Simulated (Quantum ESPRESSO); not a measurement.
# Band extrema and thermoelectric coefficients of RbCl, part 5 of 6

How do electrons and holes move in RbCl? Find the band edges, their curvature and the transport coefficients against doping.

Quantum ESPRESSO 7.5; DFT LDA, scalar-relativistic, plane waves, PseudoDojo stringent norm-conserving pseudopotentials.

So far, gap on the ground-state mesh (eV): step 2 (a first look on a coarse mesh) 4.52; step 3 (relaxation) 5.10. The relaxed cell has a = 3.785 Å (conventional setting).

## 7. Curvature at the band edges

Central differences along 13 directions give the curvature at each extremum. Two step lengths are used, which the caption names.

Contents of bands.in:

```
 &control
  verbosity = 'high'
    calculation='bands',
    prefix='x',
    outdir='./tmp',
    pseudo_dir='./pseudo',
 /
 &system
  nbnd = 16
    ibrav=0,
    nat=2,
    ntyp=2,
    ecutwfc=56.0,
    occupations='fixed',
 /
 &electrons
  diago_full_acc = .true.
  diago_thr_init = 1.0d-9
    conv_thr=1.0d-12,
    mixing_beta=0.7,
    electron_maxstep=100,
 /
ATOMIC_SPECIES
 Rb     85.4678  Rb.upf
 Cl     35.4500  Cl.upf
CELL_PARAMETERS angstrom
     3.784861856    0.000000000    0.000000000
     0.000000000    3.784861856    0.000000000
     0.000000000    0.000000000    3.784861856
ATOMIC_POSITIONS crystal
 Rb     0.000000000   0.000000000   0.000000000
 Cl     0.500000000   0.500000000   0.500000000
K_POINTS crystal
 212
   0.000000000  0.000000000  0.000000000 1
   0.004819036  0.000000000  0.000000000 1
   0.000000000  0.004819036  0.000000000 1
   0.000000000  0.000000000  0.004819036 1
   0.003407573  0.003407573  0.000000000 1
   0.003407573 -0.003407573  0.000000000 1
   0.003407573  0.000000000  0.003407573 1
   0.003407573  0.000000000 -0.003407573 1
      [... 204 more points cut here ...]
```

Run with:

```console
> OMP_NUM_THREADS=1 mpirun -n 4 pw.x -nk 4 -in bands.in > bands.out
```

The log of the run:

```text
[banner, memory and clock lines left out]
Program PWSCF v.7.5

     Atomic positions and unit cell read from directory:
     ./tmp/x.save/

     Message from routine setup:
     using ibrav=0 with symmetry is DISCOURAGED, use correct ibrav instead

     G-vector sticks info

     bravais-lattice index     =            0
     lattice parameter (alat)  =       7.1524  a.u.
     unit-cell volume          =     365.8868 (a.u.)^3
     number of atoms/cell      =            2
     number of atomic types    =            2
     number of electrons       =        16.00
     number of Kohn-Sham states=           16
     kinetic-energy cutoff     =      56.0000  Ry
     charge density cutoff     =     224.0000  Ry
     Exchange-correlation= SLA  PW   NOGX NOGC
                           (   1   4   0   0   0   0   0)

     celldm(1)=   7.152352  celldm(2)=   0.000000  celldm(3)=   0.000000
     celldm(4)=   0.000000  celldm(5)=   0.000000  celldm(6)=   0.000000

     crystal axes: (cart. coord. in units of alat)
               a(1) = (   1.000000   0.000000   0.000000 )
               a(2) = (   0.000000   1.000000   0.000000 )
               a(3) = (   0.000000   0.000000   1.000000 )

     reciprocal axes: (cart. coord. in units 2 pi/alat)
               b(1) = (  1.000000  0.000000  0.000000 )
               b(2) = (  0.000000  1.000000  0.000000 )
               b(3) = (  0.000000  0.000000  1.000000 )

     PseudoPot. # 1 for Rb read from file:
     ./pseudo/Rb.upf
     Pseudo is Norm-conserving + core correction, Zval =  9.0
     Using radial grid of 2226 points,  6 beta functions with:
                l(1) =   0
                l(2) =   0
                l(3) =   1
                l(4) =   1
                l(5) =   2
                l(6) =   2

     PseudoPot. # 2 for Cl read from file:
     ./pseudo/Cl.upf
     Pseudo is Norm-conserving + core correction, Zval =  7.0
     Using radial grid of 1016 points,  6 beta functions with:
                l(1) =   0
                l(2) =   0
                l(3) =   1
                l(4) =   1
                l(5) =   2
                l(6) =   2

     atomic species   valence    mass     pseudopotential
     Rb                9.00    85.46780     Rb( 1.00)
     Cl                7.00    35.45000     Cl( 1.00)

     48 Sym. Ops., with inversion, found

   Cartesian axes

     site n.     atom                  positions (alat units)
         1        Rb     tau(   1) = (   0.0000000   0.0000000   0.0000000  )
         2        Cl     tau(   2) = (   0.5000000   0.5000000   0.5000000  )

   Crystallographic axes

     site n.     atom                  positions (cryst. coord.)
         1        Rb     tau(   1) = (  0.0000000  0.0000000  0.0000000  )
         2        Cl     tau(   2) = (  0.5000000  0.5000000  0.5000000  )

     number of k points=   212
                       cart. coord. in units 2pi/alat
        k(    1) = (   0.0000000   0.0000000   0.0000000), wk =   0.0094340
        k(    2) = (   0.0048190   0.0000000   0.0000000), wk =   0.0094340
        k(    3) = (   0.0000000   0.0048190   0.0000000), wk =   0.0094340
        k(    4) = (   0.0000000   0.0000000   0.0048190), wk =   0.0094340
        k(    5) = (   0.0034076   0.0034076   0.0000000), wk =   0.0094340
        k(    6) = (   0.0034076  -0.0034076   0.0000000), wk =   0.0094340
        [...]

                       cryst. coord.
        k(    1) = (   0.0000000   0.0000000   0.0000000), wk =   0.0094340
        k(    2) = (   0.0048190   0.0000000   0.0000000), wk =   0.0094340
        k(    3) = (   0.0000000   0.0048190   0.0000000), wk =   0.0094340
        k(    4) = (   0.0000000   0.0000000   0.0048190), wk =   0.0094340
        k(    5) = (   0.0034076   0.0034076   0.0000000), wk =   0.0094340
        k(    6) = (   0.0034076  -0.0034076   0.0000000), wk =   0.0094340
        [...]

     Dense  grid:    20719 G-vectors     FFT dimensions: (  36,  36,  36)

     Dynamical RAM for                 wfc:       0.63 MB

     Dynamical RAM for     wfc (w. buffer):       0.63 MB

     Dynamical RAM for           str. fact:       0.63 MB

     Dynamical RAM for           local pot:       0.00 MB

     Dynamical RAM for          nlocal pot:       1.42 MB

     Dynamical RAM for                qrad:       2.40 MB

     Dynamical RAM for          rho,v,vnew:       2.02 MB

     Dynamical RAM for           G-vectors:       1.34 MB

     Dynamical RAM for          h,s,v(r/c):       0.05 MB

     Dynamical RAM for          <psi|beta>:       0.01 MB

     Dynamical RAM for                 psi:       1.26 MB

     Dynamical RAM for                hpsi:       1.26 MB

     Dynamical RAM for      wfcinit/wfcrot:       1.27 MB

     The potential is recalculated from file :
     ./tmp/x.save/charge-density

     Starting wfcs are    9 randomized atomic wfcs +    7 random wfcs

     Band Structure Calculation
     Davidson diagonalization with overlap

     Computing kpt #:     1  of    53 on this pool

     Computing kpt #:     2  of    53 on this pool

     Computing kpt #:     3  of    53 on this pool

     Computing kpt #:     4  of    53 on this pool

     Computing kpt #:     5  of    53 on this pool

     Computing kpt #:     6  of    53 on this pool

     Computing kpt #:     7  of    53 on this pool

     Computing kpt #:     8  of    53 on this pool

     Computing kpt #:     9  of    53 on this pool

     Computing kpt #:    10  of    53 on this pool

     Computing kpt #:    11  of    53 on this pool

     Computing kpt #:    12  of    53 on this pool

     Computing kpt #:    13  of    53 on this pool

     Computing kpt #:    14  of    53 on this pool

     Computing kpt #:    15  of    53 on this pool

     Computing kpt #:    16  of    53 on this pool

[...]
Computing kpt #:    46  of    53 on this pool

     Computing kpt #:    47  of    53 on this pool

     Computing kpt #:    48  of    53 on this pool

     Computing kpt #:    49  of    53 on this pool

     Computing kpt #:    50  of    53 on this pool

     Computing kpt #:    51  of    53 on this pool

     Computing kpt #:    52  of    53 on this pool

     Computing kpt #:    53  of    53 on this pool

     ethr =  1.00E-09,  avg # of iterations = 32.6

     End of band structure calculation

          k = 0.0000 0.0000 0.0000 (  2553 PWs)   bands (ev):

   -20.8753  -9.0756  -4.7369  -4.7369  -4.7369   3.3669   3.3669   3.3669
     8.5409   9.2448   9.2448  14.6465  14.6465  14.6465  17.5966  17.5966

          k = 0.0048 0.0000 0.0000 (  2553 PWs)   bands (ev):

   -20.8753  -9.0756  -4.7370  -4.7369  -4.7369   3.3663   3.3668   3.3668
     8.5416   9.2450   9.2455  14.6463  14.6463  14.6466  17.5947  17.5970

          k = 0.0000 0.0048 0.0000 (  2553 PWs)   bands (ev):

   -20.8753  -9.0756  -4.7370  -4.7369  -4.7369   3.3663   3.3668   3.3668
     8.5416   9.2450   9.2455  14.6463  14.6463  14.6466  17.5947  17.5970

          k = 0.0000 0.0000 0.0048 (  2553 PWs)   bands (ev):

   -20.8753  -9.0756  -4.7370  -4.7369  -4.7369   3.3663   3.3668   3.3668
     8.5416   9.2450   9.2455  14.6463  14.6463  14.6466  17.5947  17.5970

     [... levels at further points cut ...]
          k = 0.0104-0.0104-0.0104 (  2553 PWs)   bands (ev):

   -20.8751  -9.0758  -4.7376  -4.7376  -4.7359   3.3608   3.3652   3.3652
     8.5511   9.2510   9.2510  14.6411  14.6411  14.6540  17.5863  17.5863

     XML data file, pseudopotentials, collected wavefunctions
```

Wall time 16 s (4 MPI ranks of Arm Neoverse V2, shared host); peak memory 0.08 GiB.

This step gave:

| Quantity | Value |
| --- | --- |
| gap | 5.101 eV |
| least direct gap at the extrema | 5.174 eV |

Principal masses from central differences at 0.008 and 0.03 1/Å; none where several bands meet, where no mass tensor could be fitted or where the gap at the point is too small for a parabola; 0.04 and 0.08 1/Å away from Γ, extrapolated to zero step, since the plane-wave count jumps with k. Band extrema:

```
      band  point  k1    k2    k3  valleys in the zone  degeneracy  E - E_VBM (eV)  direct gap there (eV)  m1 (m_e)  m2 (m_e)  m3 (m_e)  DOS mass of one valley (m_e)  conductivity mass (m_e)  non-parabolicity (1/eV)
conduction      Γ   0     0     0                    1           1           5.101                  5.174     0.336     0.336     0.336                         0.336                    0.336                        -
conduction      M   0  -0.5  -0.5                    3           1           5.944                  5.944     0.378     0.603     0.603                         0.516                    0.503                        -
   valence      M   0  -0.5  -0.5                    3           1               0                  5.944     0.515      3.67      3.67                          1.91                     1.21                        -
   valence      Γ   0     0     0                    1           3         -0.0728                  5.174         -         -         -                             -                        -                        -
```

Cartesian directions of the cell. Directional masses, by row:

```
      band  point  branch from the edge  offset from the edge (eV)  m along 100 (m_e)  m along 010 (m_e)  m along 001 (m_e)  m along 110 (m_e)  m along 101 (m_e)  m along 011 (m_e)  m along 111 (m_e)
conduction      Γ                     1                          0              0.336              0.336              0.336              0.336              0.336              0.336              0.336
conduction      M                     1                          0              0.378              0.603              0.603              0.465              0.465              0.603              0.503
   valence      M                     1                          0              0.515               3.67               3.67              0.903              0.903               3.66               1.21
   valence      Γ                     1                          0               5.66               5.66               5.66               5.67               5.67               5.67               2.07
   valence      Γ                     2                          0               5.66               5.66               5.66               1.58               1.58               1.58               2.07
   valence      Γ                     3                          0               0.42               0.42               0.42               0.52               0.52               0.52              0.565
```

The band alignment (eV, zero at the valence-band maximum):

```
              energy (eV)
conduction Γ         5.10
conduction M         5.94
   valence M         0.00
   valence Γ        -0.07
   valence Γ        -0.07
   valence Γ        -0.07
```

The refined gap is 5.101 eV, within a few meV of the value on the ground-state mesh.

(Part 5 of 6 ends here.)

[Launcher and loader lines and one remark on files are left out of these logs.]

[Logs are printed without paths, hosts, clocks, repeated set-up lines and the standing remarks that a program may print on its own settings, such as how far it seeks lower states.]

[Hosts, paths, dates, database ids (printed as entryN), source tags and the programs' standing remarks are cut or masked in the printed files.]
